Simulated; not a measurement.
# V_Mg in LiMgVO4 (Cmcm), charge 0

Wanted: the geometry of V_Mg at charge 0 in LiMgVO4 (Cmcm), and the states that it brings. We take a cell of 56 host atoms with 1 Mg taken out.

Method: plane-wave PAW DFT, PBEsol and r2SCAN; relaxation and single points of a defect supercell.

## 1. The structure

The cell holds 55 atoms: 8 Li, 7 Mg, 8 V and 32 O. Cell: a = 10.594 Å, b = 8.385 Å, c = 10.248 Å, α = 68.5°, β = 47.4°, γ = 64.1°. It derives from LiMgVO4 (space group Cmcm). Nearest the centre at fractional (0.250, 0.750, 0.750): O25 at 2.08 Å, O41 at 2.08 Å, O33 at 2.12 Å, O51 at 2.12 Å, O47 at 2.12 Å, O29 at 2.12 Å, Mg12 at 3.11 Å, Mg9 at 3.11 Å.

The host's dielectric constants go in as inputs: (3.63, 3.69, 3.60) for the electrons alone, (12.15, 8.58, 7.38) with the ions, from a response run on this crystal (DFPT, PBEsol) at that run's own cell.

The cell's shortest repeat is 8.4 Å.

The total moment is held at 2 μB.

## 2. Relaxing the atoms, PBEsol

Each atom starts 0.05 Å or so off its site in a random direction: a symmetric start keeps its symmetry, and would miss off-centre moves and Jahn–Teller distortions. Forces are taken at one point at (¼, ¼, ¼). The moment is locked at 2 μB to get this spin state; other moments, where tried, are runs of their own.

q0_M2.relax/input.yaml

```yaml
crystal:
  lattice:
    - [0.0, 8.5717248, 6.22503206]
    - [5.61714234, 0.0, 6.22503206]
    - [5.61714234, 8.5717248, 0.0]
  atoms:
    - { symbol: Li, position: [0.4561773, 0.2938227, 0.2061773] }
    - { symbol: Li, position: [0.4561773, 0.2938227, 0.7061773] }
    - { symbol: Li, position: [0.9561773, 0.7938227, 0.2061773] }
    - { symbol: Li, position: [0.9561773, 0.7938227, 0.7061773] }
    - { symbol: Li, position: [0.0438227, 0.2061773, 0.2938227] }
    - { symbol: Li, position: [0.0438227, 0.2061773, 0.7938227] }
    - { symbol: Li, position: [0.5438227, 0.7061773, 0.2938227] }
    - { symbol: Li, position: [0.5438227, 0.7061773, 0.7938227] }
    - { symbol: Mg, position: [0.0, 0.5, 0.0] }
    - { symbol: Mg, position: [0.0, 0.5, 0.5] }
    - { symbol: Mg, position: [0.5, 0.0, 0.0] }
    - { symbol: Mg, position: [0.5, 0.0, 0.5] }
    - { symbol: Mg, position: [0.25, 0.75, 0.25] }
    - { symbol: Mg, position: [0.25, 0.75, 0.75] }
    - { symbol: Mg, position: [0.75, 0.25, 0.25] }
    - { symbol: Mg, position: [0.75, 0.25, 0.75] }
    - { symbol: V, position: [0.30234376, 0.44765624, 0.05234376] }
    - { symbol: V, position: [0.30234376, 0.44765624, 0.55234376] }
    - { symbol: V, position: [0.80234376, 0.94765624, 0.05234376] }
    - { symbol: V, position: [0.80234376, 0.94765624, 0.55234376] }
    - { symbol: V, position: [0.19765624, 0.05234376, 0.44765624] }
    - { symbol: V, position: [0.19765624, 0.05234376, 0.94765624] }
    - { symbol: V, position: [0.69765624, 0.55234376, 0.44765624] }
    - { symbol: V, position: [0.69765624, 0.55234376, 0.94765624] }
    - { symbol: O, position: [0.35567399, 0.61446977, 0.38553023] }
    - { symbol: O, position: [0.35567399, 0.61446977, 0.88553023] }
    - { symbol: O, position: [0.85567399, 0.11446977, 0.38553023] }
    - { symbol: O, position: [0.85567399, 0.11446977, 0.88553023] }
    - { symbol: O, position: [0.25754378, 0.99245622, 0.26235582] }
    - { symbol: O, position: [0.25754378, 0.99245622, 0.76235582] }
    - { symbol: O, position: [0.75754378, 0.49245622, 0.26235582] }
    - { symbol: O, position: [0.75754378, 0.49245622, 0.76235582] }
    - { symbol: O, position: [0.24245622, 0.50754378, 0.23764418] }
    - { symbol: O, position: [0.24245622, 0.50754378, 0.73764418] }
    - { symbol: O, position: [0.74245622, 0.00754378, 0.23764418] }
    - { symbol: O, position: [0.74245622, 0.00754378, 0.73764418] }
    - { symbol: O, position: [0.36446977, 0.10567399, 0.39432601] }
    - { symbol: O, position: [0.36446977, 0.10567399, 0.89432601] }
    - { symbol: O, position: [0.86446977, 0.60567399, 0.39432601] }
    - { symbol: O, position: [0.86446977, 0.60567399, 0.89432601] }
    - { symbol: O, position: [0.14432601, 0.88553023, 0.11446977] }
    - { symbol: O, position: [0.14432601, 0.88553023, 0.61446977] }
    - { symbol: O, position: [0.64432601, 0.38553023, 0.11446977] }
    - { symbol: O, position: [0.64432601, 0.38553023, 0.61446977] }
    - { symbol: O, position: [0.48764418, 0.26235582, 0.49245622] }
    - { symbol: O, position: [0.48764418, 0.26235582, 0.99245622] }
    - { symbol: O, position: [0.98764418, 0.76235582, 0.49245622] }
    - { symbol: O, position: [0.98764418, 0.76235582, 0.99245622] }
    - { symbol: O, position: [0.01235582, 0.23764418, 0.00754378] }
    - { symbol: O, position: [0.01235582, 0.23764418, 0.50754378] }
    - { symbol: O, position: [0.51235582, 0.73764418, 0.00754378] }
    - { symbol: O, position: [0.51235582, 0.73764418, 0.50754378] }
    - { symbol: O, position: [0.13553023, 0.39432601, 0.10567399] }
    - { symbol: O, position: [0.13553023, 0.39432601, 0.60567399] }
    - { symbol: O, position: [0.63553023, 0.89432601, 0.10567399] }
    - { symbol: O, position: [0.63553023, 0.89432601, 0.60567399] }
  supercell: [1, 1, 1]
  defects: [{ vacancy: 13 }]
basis:
  ecutwfc: 420
  xc_grid: 2
hamiltonian:
  xc: pbesol
kpoints:
  mp_grid: { grid: [1, 1, 1], shift: [0.25, 0.25, 0.25] }
magnetization:
  spin_polarized: true
  initial_magnetization: 2
  spin_locking: { lock_magnetization: hard }
scf:
  occupations: { method: fixed }
  max_iter: 100
output:
  forces: true
  charged_corrections: { epsilon: [3.63, 3.69, 3.6], static_epsilon: [12.15, 8.58, 7.38] }
relax:
  f_tol: 0.02
  max_steps: 80
  random_displacement: { amplitude: 0.05, seed: 6123 }
checkpoint:
  write: "../q0_M2.relax.run"
  compress: false
  write_wavefunctions: true
  write_every: 100000
```

The run is started by

```console
$ dft run input.yaml --threads 4 --pin off --max-ram 7536MiB --backend cpu --events-out ev --progress --plain --runs-dir out
```

Numbers of over 12 decimals in the logs are rounded to 6 here.

The log of the run:

```text
[... repeated set-up lines and file paths are left out, and long positions are rounded to six places ...]
Engine: dft, aarch64-unknown-linux-gnu
Pseudopotentials: kind: paw
Pseudopotential: Li, paw, valence charge 3, recommended cutoff 420 eV (normal), Li.paw
Pseudopotential: Mg, paw, valence charge 10, recommended cutoff 420 eV (normal), Mg.paw
Pseudopotential: V, paw, valence charge 13, recommended cutoff 420 eV (normal), V.paw
Pseudopotential: O, paw, valence charge 6, recommended cutoff 420 eV (normal), O.paw
Functional definition: PBEsol
  exchange = pbesol_x
  correlation = pbesol_c
Crystal: 55 atoms, lattice volume = 599.453 Å³
Basis set: ecut = 420 eV, 11639 PW (Γ), exchange–correlation on 144×120×144 points (8 copies of the dense FFT grid, shifted against one another)
Bands: 251, of which v1, the nominal top of the filled ones, is band 195 counted from 1 (194 counted from 0)
Symmetry: 1 space group operations
k-points: 1
Non-local potential: Li, projectors of the file, l = 0: 3, l = 1: 2, l = 2: 1
Non-local potential: Mg, projectors of the file, l = 0: 3, l = 1: 2, l = 2: 1
Non-local potential: V, projectors of the file, l = 0: 3, l = 1: 2, l = 2: 3, l = 3: 1
Non-local potential: O, projectors of the file, l = 0: 2, l = 1: 2, l = 2: 1
PAW form: soft (Blöchl's): semilocal exchange-correlation on the pseudo side does not see the compensation charge
PAW frozen core: Mg, regenerated for the run's functional, and the local potential with it (the file was generated under x = pbe(κ = 0.804, μ = 0.219515), c = pbe(β = 0.066725))
PAW frozen core: V, regenerated for the run's functional, and the local potential with it (the file was generated under x = pbe(κ = 0.804, μ = 0.219515), c = pbe(β = 0.066725))
PAW frozen core: O, regenerated for the run's functional, and the local potential with it (the file was generated under x = pbe(κ = 0.804, μ = 0.219515), c = pbe(β = 0.066725))
PAW one-centre angular grid: Li, 110 points (default); XC on 64 Gauss nodes
PAW one-centre angular grid: Mg, 110 points (default); XC on 64 Gauss nodes
PAW one-centre angular grid: V, 590 points (default); XC on 64 Gauss nodes
PAW one-centre angular grid: O, 110 points (default); XC on 64 Gauss nodes
Initial density: superposition of atomic densities (chi_scale 0.1, normalization cell, long waves kept (reshape's long-wave potential 0.35 eV rms))
Starting moments: Σ|m| = 2 μB on 55 of 55 sites
Initial wavefunctions: pseudopotential atomic-orbital guess
Functional: x = pbesol(κ = 0.804, μ = 0.123457), c = pbesol(β = 0.046)
SCF iter   1: F=—  HF=-56102.100962 eV  |F-HF|=—  |Δ(HF+E_count)|=         —  Δρ=6.32e-2 (↑5.47e-2 ↓6.32e-2)  dr2=1.18e2  dr2_m=5.23e-1  M=2.000 μB ∫|m|=2.070 μB  β_m=0.30  ethr=3.10e-3  ⟨swp⟩=4.0  Hψ=1552  notcnv=0  defer=102
preconditioner: auto → Resta (q_TF=auto, 2.540 Å⁻¹)  ε∞=5.9  [insulator: Δε(μ)=0.053 eV  Ē_g=10.946 eV  n_scr=174 (ndim 8)  ℏωp=24.2 eV  f_vac=0.002  ε∞_Penn≈5.9]
spin=Collinear: Resta preconditioning applied to the charge; magnetization (m = ρ↑ − ρ↓) channel mixes plain (no charge-response kernel on spin).
SCF iter   2: F=—  HF=-56092.901983 eV  |F-HF|=—  |Δ(HF+E_count)|=    9.20e0  Δρ=3.75e-2 (↑3.51e-2 ↓3.75e-2)  dr2=2.71e1  dr2_m=3.38e-1  M=2.000 μB ∫|m|=2.113 μB  β_m=0.28  ethr=3.10e-3  ⟨swp⟩=2.5  Hψ=902  notcnv=0  defer=106
SCF iter   3: F=—  HF=-56089.800793 eV  |F-HF|=—  |Δ(HF+E_count)|=    3.10e0  Δρ=2.16e-2 (↑1.90e-2 ↓2.16e-2)  dr2=8.65e0  dr2_m=1.73e-1  M=2.000 μB ∫|m|=2.159 μB  β_m=0.48  ethr=3.10e-3  ⟨swp⟩=2.0  Hψ=724  notcnv=0  defer=106
SCF iter   4: F=—  HF=-56089.658278 eV  |F-HF|=—  |Δ(HF+E_count)|=   1.43e-1  Δρ=3.06e-2 (↑1.39e-2 ↓3.06e-2)  dr2=1.30e1  dr2_m=6.55e-1  M=2.000 μB ∫|m|=2.419 μB  β_m=0.39  ethr=2.22e-3  ⟨swp⟩=3.0  Hψ=883  notcnv=0  defer=104
SCF iter   5: F=—  HF=-56088.392272 eV  |F-HF|=—  |Δ(HF+E_count)|=    1.27e0  Δρ=1.02e-2 (↑5.52e-3 ↓1.02e-2)  dr2=1.44e0  dr2_m=9.76e-2  M=2.000 μB ∫|m|=2.430 μB  β_m=0.47  ethr=2.22e-3  ⟨swp⟩=2.0  Hψ=575  notcnv=0  defer=107
SCF iter   6: F=—  HF=-56088.336391 eV  |F-HF|=—  |Δ(HF+E_count)|=   5.59e-2  Δρ=7.48e-3 (↑3.37e-3 ↓7.48e-3)  dr2=7.50e-1  dr2_m=4.58e-2  M=2.000 μB ∫|m|=2.464 μB  β_m=0.45  ethr=3.70e-4  ⟨swp⟩=2.5  Hψ=554  notcnv=0  defer=108
SCF iter   7: F=—  HF=-56088.356127 eV  |F-HF|=—  |Δ(HF+E_count)|=   1.97e-2  Δρ=7.50e-3 (↑2.27e-3 ↓7.50e-3)  dr2=5.81e-1  dr2_m=5.71e-2  M=2.000 μB ∫|m|=2.491 μB  β_m=0.38  ethr=1.92e-4  ⟨swp⟩=2.5  Hψ=588  notcnv=0  defer=108
SCF iter   8: F=—  HF=-56088.330958 eV  |F-HF|=—  |Δ(HF+E_count)|=   2.52e-2  Δρ=4.27e-3 (↑1.40e-3 ↓4.27e-3)  dr2=1.87e-1  dr2_m=2.33e-2  M=2.000 μB ∫|m|=2.508 μB  β_m=0.48  ethr=1.49e-4  ⟨swp⟩=2.0  Hψ=510  notcnv=0  defer=108
SCF iter   9: F=—  HF=-56088.350732 eV  |F-HF|=—  |Δ(HF+E_count)|=   1.98e-2  Δρ=9.62e-3 (↑1.31e-3 ↓9.62e-3)  dr2=8.05e-1  dr2_m=1.14e-1  M=2.000 μB ∫|m|=2.547 μB  β_m=0.34  ethr=4.80e-5  ⟨swp⟩=2.5  Hψ=605  notcnv=0  defer=108  recentre
SCF iter  10: F=—  HF=-56088.335253 eV  |F-HF|=—  |Δ(HF+E_count)|=   1.55e-2  Δρ=3.57e-3 (↑7.91e-4 ↓3.57e-3)  dr2=1.11e-1  dr2_m=1.72e-2  M=2.000 μB ∫|m|=2.522 μB  β_m=0.30  ethr=4.80e-5  ⟨swp⟩=2.5  Hψ=457  notcnv=0  defer=108
SCF iter  11: F=—  HF=-56088.336687 eV  |F-HF|=—  |Δ(HF+E_count)|=   1.43e-3  Δρ=1.79e-3 (↑4.53e-4 ↓1.79e-3)  dr2=2.57e-2  dr2_m=4.69e-3  M=2.000 μB ∫|m|=2.535 μB  β_m=0.32  ethr=2.84e-5  ⟨swp⟩=1.5  Hψ=404  notcnv=0  defer=108
SCF iter  12: F=—  HF=-56088.337528 eV  |F-HF|=—  |Δ(HF+E_count)|=   8.41e-4  Δρ=7.30e-4 (↑3.28e-4 ↓7.30e-4)  dr2=2.56e-3  dr2_m=9.66e-4  M=2.000 μB ∫|m|=2.543 μB  β_m=0.52  ethr=6.58e-6  ⟨swp⟩=2.0  Hψ=469  notcnv=0  defer=104
SCF iter  13: F=—  HF=-56088.339231 eV  |F-HF|=—  |Δ(HF+E_count)|=   1.70e-3  Δρ=5.47e-4 (↑2.79e-4 ↓5.47e-4)  dr2=3.60e-3  dr2_m=3.47e-4  M=2.000 μB ∫|m|=2.545 μB  β_m=0.52  ethr=6.56e-7  ⟨swp⟩=2.0  Hψ=662  notcnv=0  defer=108
SCF iter  14: F=—  HF=-56088.339387 eV  |F-HF|=—  |Δ(HF+E_count)|=   1.56e-4  Δρ=7.59e-4 (↑1.38e-4 ↓7.59e-4)  dr2=5.24e-3  dr2_m=7.16e-4  M=2.000 μB ∫|m|=2.548 μB  β_m=0.42  ethr=6.56e-7  ⟨swp⟩=2.0  Hψ=606  notcnv=0  defer=104
SCF iter  15: F=—  HF=-56088.339288 eV  |F-HF|=—  |Δ(HF+E_count)|=   9.82e-5  Δρ=2.06e-4 (↑7.10e-5 ↓2.06e-4)  dr2=5.09e-4  dr2_m=4.14e-5  M=2.000 μB ∫|m|=2.547 μB  β_m=0.37  ethr=6.56e-7  ⟨swp⟩=1.0  Hψ=402  notcnv=0  defer=104
SCF iter  16: F=—  HF=-56088.339272 eV  |F-HF|=—  |Δ(HF+E_count)|=   1.64e-5  Δρ=1.26e-4 (↑4.19e-5 ↓1.26e-4)  dr2=1.78e-4  dr2_m=2.04e-5  M=2.000 μB ∫|m|=2.547 μB  β_m=0.33  ethr=1.31e-7  ⟨swp⟩=2.0  Hψ=482  notcnv=0  defer=105
[...]
relax step   5: F+E_penalty+E_count = -56089.76327683 eV  Δ(F+E_penalty+E_count) = -6.424e-2 eV  max|allowed force component| = 1.175e-1 eV/Å  Δτ_max = 0.0883 Å  (16 SCF iters, accepted)
relax step   6: F+E_penalty+E_count = -56089.77445245 eV  Δ(F+E_penalty+E_count) = -1.118e-2 eV  max|allowed force component| = 9.244e-2 eV/Å  Δτ_max = 0.0434 Å  (13 SCF iters, dr2 threshold 8.63e-7 eV, accepted)
relax step   7: F+E_penalty+E_count = -56089.77756851 eV  Δ(F+E_penalty+E_count) = -3.116e-3 eV  max|allowed force component| = 4.507e-2 eV/Å  Δτ_max = 0.0149 Å  (10 SCF iters, dr2 threshold 7.49e-7 eV, accepted)
relax step   8: F+E_penalty+E_count = -56089.77765102 eV  Δ(F+E_penalty+E_count) = -8.251e-5 eV  max|allowed force component| = 2.512e-2 eV/Å  Δτ_max = 0.0132 Å  (9 SCF iters, dr2 threshold 4.83e-7 eV, accepted)
SCF iter   1: F=—  HF=-56089.777168 eV  |F-HF|=—  |Δ(HF+E_count)|=         —  Δρ=2.62e-4 (↑1.65e-4 ↓2.62e-4)  dr2=6.57e-4  dr2_m=4.86e-5  M=2.000 μB ∫|m|=2.524 μB  β_m=0.30  ethr=2.15e-6  ⟨swp⟩=4.0  Hψ=904  notcnv=0  defer=108
SCF iter   2: F=—  HF=-56089.777106 eV  |F-HF|=—  |Δ(HF+E_count)|=   6.23e-5  Δρ=1.70e-4 (↑1.18e-4 ↓1.70e-4)  dr2=2.49e-4  dr2_m=1.79e-5  M=2.000 μB ∫|m|=2.525 μB  β_m=0.36  ethr=1.68e-7  ⟨swp⟩=1.0  Hψ=524  notcnv=0  defer=98
SCF iter   3: F=—  HF=-56089.777112 eV  |F-HF|=—  |Δ(HF+E_count)|=   6.13e-6  Δρ=1.52e-4 (↑8.00e-5 ↓1.52e-4)  dr2=2.23e-4  dr2_m=1.98e-5  M=2.000 μB ∫|m|=2.525 μB  β_m=0.41  ethr=6.37e-8  ⟨swp⟩=2.0  Hψ=484  notcnv=0  defer=98
SCF iter   4: F=—  HF=-56089.777108 eV  |F-HF|=—  |Δ(HF+E_count)|=   3.54e-6  Δρ=9.65e-5 (↑3.83e-5 ↓9.65e-5)  dr2=1.18e-4  dr2_m=8.39e-6  M=2.000 μB ∫|m|=2.525 μB  β_m=0.36  ethr=5.71e-8  ⟨swp⟩=2.0  Hψ=495  notcnv=0  defer=98
SCF iter   5: F=—  HF=-56089.777114 eV  |F-HF|=—  |Δ(HF+E_count)|=   5.58e-6  Δρ=4.07e-5 (↑1.62e-5 ↓4.07e-5)  dr2=2.20e-5  dr2_m=1.50e-6  M=2.000 μB ∫|m|=2.525 μB  β_m=0.32  ethr=3.02e-8  ⟨swp⟩=2.0  Hψ=474  notcnv=0  defer=98
SCF iter   6: F=—  HF=-56089.777912 eV  |F-HF|=—  |Δ(HF+E_count)|=   7.98e-4  Δρ=1.23e-5 (↑9.26e-6 ↓1.23e-5)  dr2=1.78e-6  dr2_m=1.16e-7  M=2.000 μB ∫|m|=2.525 μB  β_m=0.43  ethr=5.65e-9  ⟨swp⟩=2.0  Hψ=409  notcnv=0  defer=98
SCF iter   7: F=—  HF=-56089.777912 eV  |F-HF|=—  |Δ(HF+E_count)|=   2.00e-7  Δρ=8.18e-6 (↑6.75e-6 ↓8.18e-6)  dr2=1.16e-6  dr2_m=3.22e-8  M=2.000 μB ∫|m|=2.525 μB  β_m=0.45  ethr=4.57e-10  ⟨swp⟩=2.0  Hψ=594  notcnv=0  defer=98
SCF iter   8: F=—  HF=-56089.777912 eV  |F-HF|=—  |Δ(HF+E_count)|=   5.66e-8  Δρ=3.13e-6 (↑2.20e-6 ↓3.13e-6)  dr2=1.52e-7  dr2_m=6.68e-9  M=2.000 μB ∫|m|=2.525 μB  β_m=0.45  ethr=2.96e-10  ⟨swp⟩=2.0  Hψ=594  notcnv=0  defer=98
iter 9 did not close the SCF: its close was put off for a magnetic moment that had not settled (scf_convergence_deferred on its scf_iter line)
SCF iter   9: F=-56089.777912 eV  HF=-56089.777912 eV  |F-HF|=5.62e-9  |Δ(HF+E_count)|=   2.07e-8  Δρ=1.36e-6 (↑1.29e-6 ↓1.36e-6)  dr2=3.38e-8  dr2_m=1.28e-9  M=2.000 μB ∫|m|=2.525 μB  β_m=0.56  ethr=2.56e-11  ⟨swp⟩=3.0  Hψ=1204  notcnv=0
SCF iter  10: F=-56089.777912 eV  HF=-56089.777912 eV  |F-HF|=9.34e-9  |Δ(HF+E_count)|=   1.30e-8  Δρ=1.14e-6 (↑8.01e-7 ↓1.14e-6)  dr2=2.26e-8  dr2_m=8.00e-10  M=2.000 μB ∫|m|=2.525 μB  ethr=8.68e-12  ⟨swp⟩=1.0  Hψ=1187  notcnv=0
SCF 9 converged in 10 iterations: F = -56089.777912 eV  dr2 = 2.26e-8
relax step   9: F+E_penalty+E_count = -56089.77791190 eV  Δ(F+E_penalty+E_count) = -2.609e-4 eV  max|allowed force component| = 7.934e-3 eV/Å  Δτ_max = 0.0062 Å  (10 SCF iters, accepted)
NSCF: frozen V_eff on 1 k-points
the band table was solved once a step of the walk had ended and its energy, with any forces and stress, was formed, with the checks that follow a solve (2104 applications of the Hamiltonian). They found nothing against the state; [...]
SCF converged after 10 iterations
Stability checked in part: among states of this total moment the steps that led to this state did not find it unstable. No probe was made; neither looks for a lower state of another moment (fixed_total_moment; see scf.lower_state_search)
Magnetization: 2.0000 μB (196.0000 up, 194.0000 down)
Absolute magnetization: 2.5257 μB (∫|ρ↑−ρ↓|, with the PAW one-centre terms)
Spin contamination: 0.0079 ħ² per cell (⟨S²⟩ above its minimum at these occupations)
Per-site moments (μB) at R_I (Å): [(-0.000464154, 0.784880), (-0.000473584, 0.792490), (-0.000446806, 0.791125), [... 52 left out ...]
Free energy (F): -56089.777912 eV
Harris-Foulkes:  -56089.777912 eV  (|F-HF|=9.34e-9)
Internal energy: -56089.777912 eV  (E = F + TS)
E sigma→0 (E₀):  -56089.777912 eV
Fermi energy:    4.741682 (↑ 4.735937, ↓ 4.741682) eV
--- Per-component energies (eV) ---
  E_band       = -5654.532821
  E_kinetic    = 9007.177474
  E_local      = -35937.001184  (includes V_loc(G=0)·N_el)
  E_nonlocal   = 1560.342747
  E_hartree    = 13682.594967
  E_xc         = -3657.248794
  E_vxc        = -4686.106648  (∫ρ·V_xc dr)
  E_paw        = -15668.091942  (= ΣΔE_a)
  E_vpaw       = -2964.217312  (= ΣTr[D̂ρ^β])
  E_aug_tail   = 0.080742  (compensation charges beyond the density's cutoff)
  E_ewald      = -25080.370606
  E_core_change = 2.738682  (= ΣΔE_core)
  E_smearing   = -0.000000  (= −TS)
  E_closure    = 0.000000  (closes the sum)
  Σ components = -56089.777912   (vs F -56089.777912, Δ=0.00e0)
--- Forces (eV/Å), atoms counted from 1 ---
  atom   1  Li     0.00096764     0.00085523     0.00397281
  atom   2  Li     0.00003348     0.00099034     0.00072754
  [... 1 atom left out ...]
  atom   4  Li     0.00082437    -0.00048592    -0.00415518
  [... 3 atoms left out ...]
  atom   8  Li     0.00012669     0.00030722     0.00793420
  atom   9  Mg     0.00093993     0.00012876    -0.00148540
  [... 2 atoms left out ...]
  atom  12  Mg     0.00006824     0.00070367     0.00222201
  [... 12 atoms left out ...]
  atom  25  O     -0.00038713    -0.00271099    -0.00260592
  [... 3 atoms left out ...]
  atom  29  O      0.00152268     0.00105227    -0.00080537
  [... 3 atoms left out ...]
  atom  33  O     -0.00017044    -0.00044588     0.00001587
  [... 7 atoms left out ...]
  atom  41  O     -0.00079169    -0.00127236     0.00302309
  [... 5 atoms left out ...]
  atom  47  O     -0.00120399     0.00028777    -0.00058200
  [... 3 atoms left out ...]
  atom  51  O     -0.00012220    -0.00129687    -0.00090585
  [... 4 atoms left out ...]
  max |Σ_I F_I| component: 2.83e-5 eV/Å
--- Band table (eV) ---
  k-point 0 ↑: bands = ["-67.1402", "-67.1305", "-67.0621", "-67.0618", [... 243 left out ...] "14.7785", "14.9506", "15.0042", "15.2358"]
  k-point 0 ↓: bands = ["-67.1406", "-67.1308", "-67.0624", "-67.0621", [... 243 left out ...] "14.8089", "14.9706", "15.0343", "15.2657"]
--- Relaxed structure (9 steps of the walk, 8 accepted, 0 SCFs on fresh bases) ---
  F+E_penalty+E_count = -56089.77791190 eV   max|allowed force component| = 7.934e-3 eV/Å
  atoms:
    - { symbol: Li, position: [0.458791, 0.292152, 0.207206] }
    - { symbol: Li, position: [0.454132, 0.301375, 0.704493] }
    [... 1 atom left out ...]
    - { symbol: Li, position: [0.959085, 0.791674, 0.706708] }
    [... 3 atoms left out ...]
    - { symbol: Li, position: [0.541276, 0.709054, 0.793037] }
    - { symbol: Mg, position: [0.005123, 0.504013, -0.003896] }
    [... 2 atoms left out ...]
    - { symbol: Mg, position: [0.494165, -0.003551, 0.504050] }
    [... 12 atoms left out ...]
    - { symbol: O, position: [0.364688, 0.606392, 0.892661] }
    [... 3 atoms left out ...]
    - { symbol: O, position: [0.261371, 1.017594, 0.759450] }
    [... 3 atoms left out ...]
    - { symbol: O, position: [0.237538, 0.482638, 0.740317] }
    [... 7 atoms left out ...]
    - { symbol: O, position: [0.135555, 0.895157, 0.606335] }
    [... 5 atoms left out ...]
    - { symbol: O, position: [0.962207, 0.759682, 1.016093] }
    [... 3 atoms left out ...]
    - { symbol: O, position: [0.536271, 0.741207, 0.484122] }
    [... 4 atoms left out ...]
```

Wall time 2.9 min (4 threads of Arm Neoverse V1, shared host); peak memory 2 GiB; 11 min of CPU time.

The steps of the relaxation:

```csv
step,energy less that of the first step (eV),largest force component (eV/Å)
1,0.0000,2.9132
2,-0.9681,1.6996
3,-1.3598,0.3967
4,-1.2967,0.7762
5,-1.4240,0.1175
6,-1.4352,0.0924
7,-1.4383,0.0451
8,-1.4384,0.0251
9,-1.4386,0.0079
```

Relaxation step 4 was tried and not accepted.

The atoms that moved most (Å, from the sites as typed, ahead of the random displacement, the mean shift of all atoms taken out):

```csv
atom,dx,dy,dz,length
O33,-0.127,-0.016,-0.185,0.224
O29,0.123,0.011,0.181,0.220
O47,0.116,-0.012,-0.174,0.209
O51,-0.113,0.007,0.172,0.206
O41,0.007,-0.142,0.006,0.142
O25,-0.007,0.141,0.007,0.142
O53,-0.078,-0.025,-0.075,0.111
O54,0.074,-0.018,-0.072,0.105
```

The largest force component ends at 0.0079 eV/Å, within the tolerance of 0.02 eV/Å. The energy fell by 1.44 eV, counted from the randomly displaced start.

Neighbours of the ideal centre at the end:

```csv
atom,distance (Å)
O25,2.213
O41,2.221
O51,2.323
O47,2.331
O29,2.339
O33,2.344
Mg12,3.054
Mg9,3.056
```

(Continued in part 2 of 2.)

[Logs are printed without paths, hosts, clocks, repeated set-up lines and the standing remarks that a program may print on its own settings, such as how far it seeks lower states.]

[Hosts, paths, dates, database ids (printed as entryN), source tags and the programs' standing remarks are cut or masked in the printed files.]

[A defect's name tells the site on which it was built; relaxed atoms can leave that site.]

[For some hosts the program warned that the k-mesh of the response run may be too coarse for force constants and the static dielectric constant; such warnings are not shown here.]
